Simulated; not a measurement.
Rows from a G0W0 calculation on TiNCl (layers cut from the bulk crystal) (G0W0 on PBEsol, plane waves, PAW; PAW set soft_1; 4×2×1 mesh, 232 empty bands, screening to 39 eV, PAW set soft_1 files), in eV. Spin-orbit coupling is left out.

| row | k | band | start | Σx | Σc at the solution | Vxc |
| --- | --- | --- | --- | --- | --- | --- |
| A | Γ | c1 | -5.858 | -13.202 | -5.438 | -20.681 |
| B | Γ | c2 | -4.614 | -13.362 | -6.251 | -21.659 |
| C | Γ | v1 | -6.428 | -21.786 | 2.834 | -19.550 |
| D | Γ | v2 | -7.271 | -21.521 | 3.259 | -18.414 |

Q: Work out each quasiparticle level and how far it moved.

The quasiparticle equation reads E = start + Σx + Σc(E) − Vxc.

| row | E (eV) | shift (eV) |
| --- | --- | --- |
| A | -3.816 | +2.041 |
| B | -2.568 | +2.046 |
| C | -5.829 | +0.599 |
| D | -7.119 | +0.152 |

The gap over the computed points goes from 0.57 eV to 2.01 eV.

Limits: not at the basis limit; coarse mesh for a sheet.

Run time: 56 s on 4 threads of Arm Neoverse N1, shared host (G0W0, PBEsol, TiNCl, 6 atoms, k-mesh 4×2×1, cutoff 420 eV, 232 empty bands, screening cutoff 39 eV, contour deformation).

[Runs of the session that timed out or met a known fault of the program may be left out.]

[Cells called generated may have been cut or substituted from an entry of the Crystallography Open Database or the Materials Project.]

[Hosts, paths, dates, database ids (printed as entryN), source tags and the programs' standing remarks are cut or masked in the printed files.]
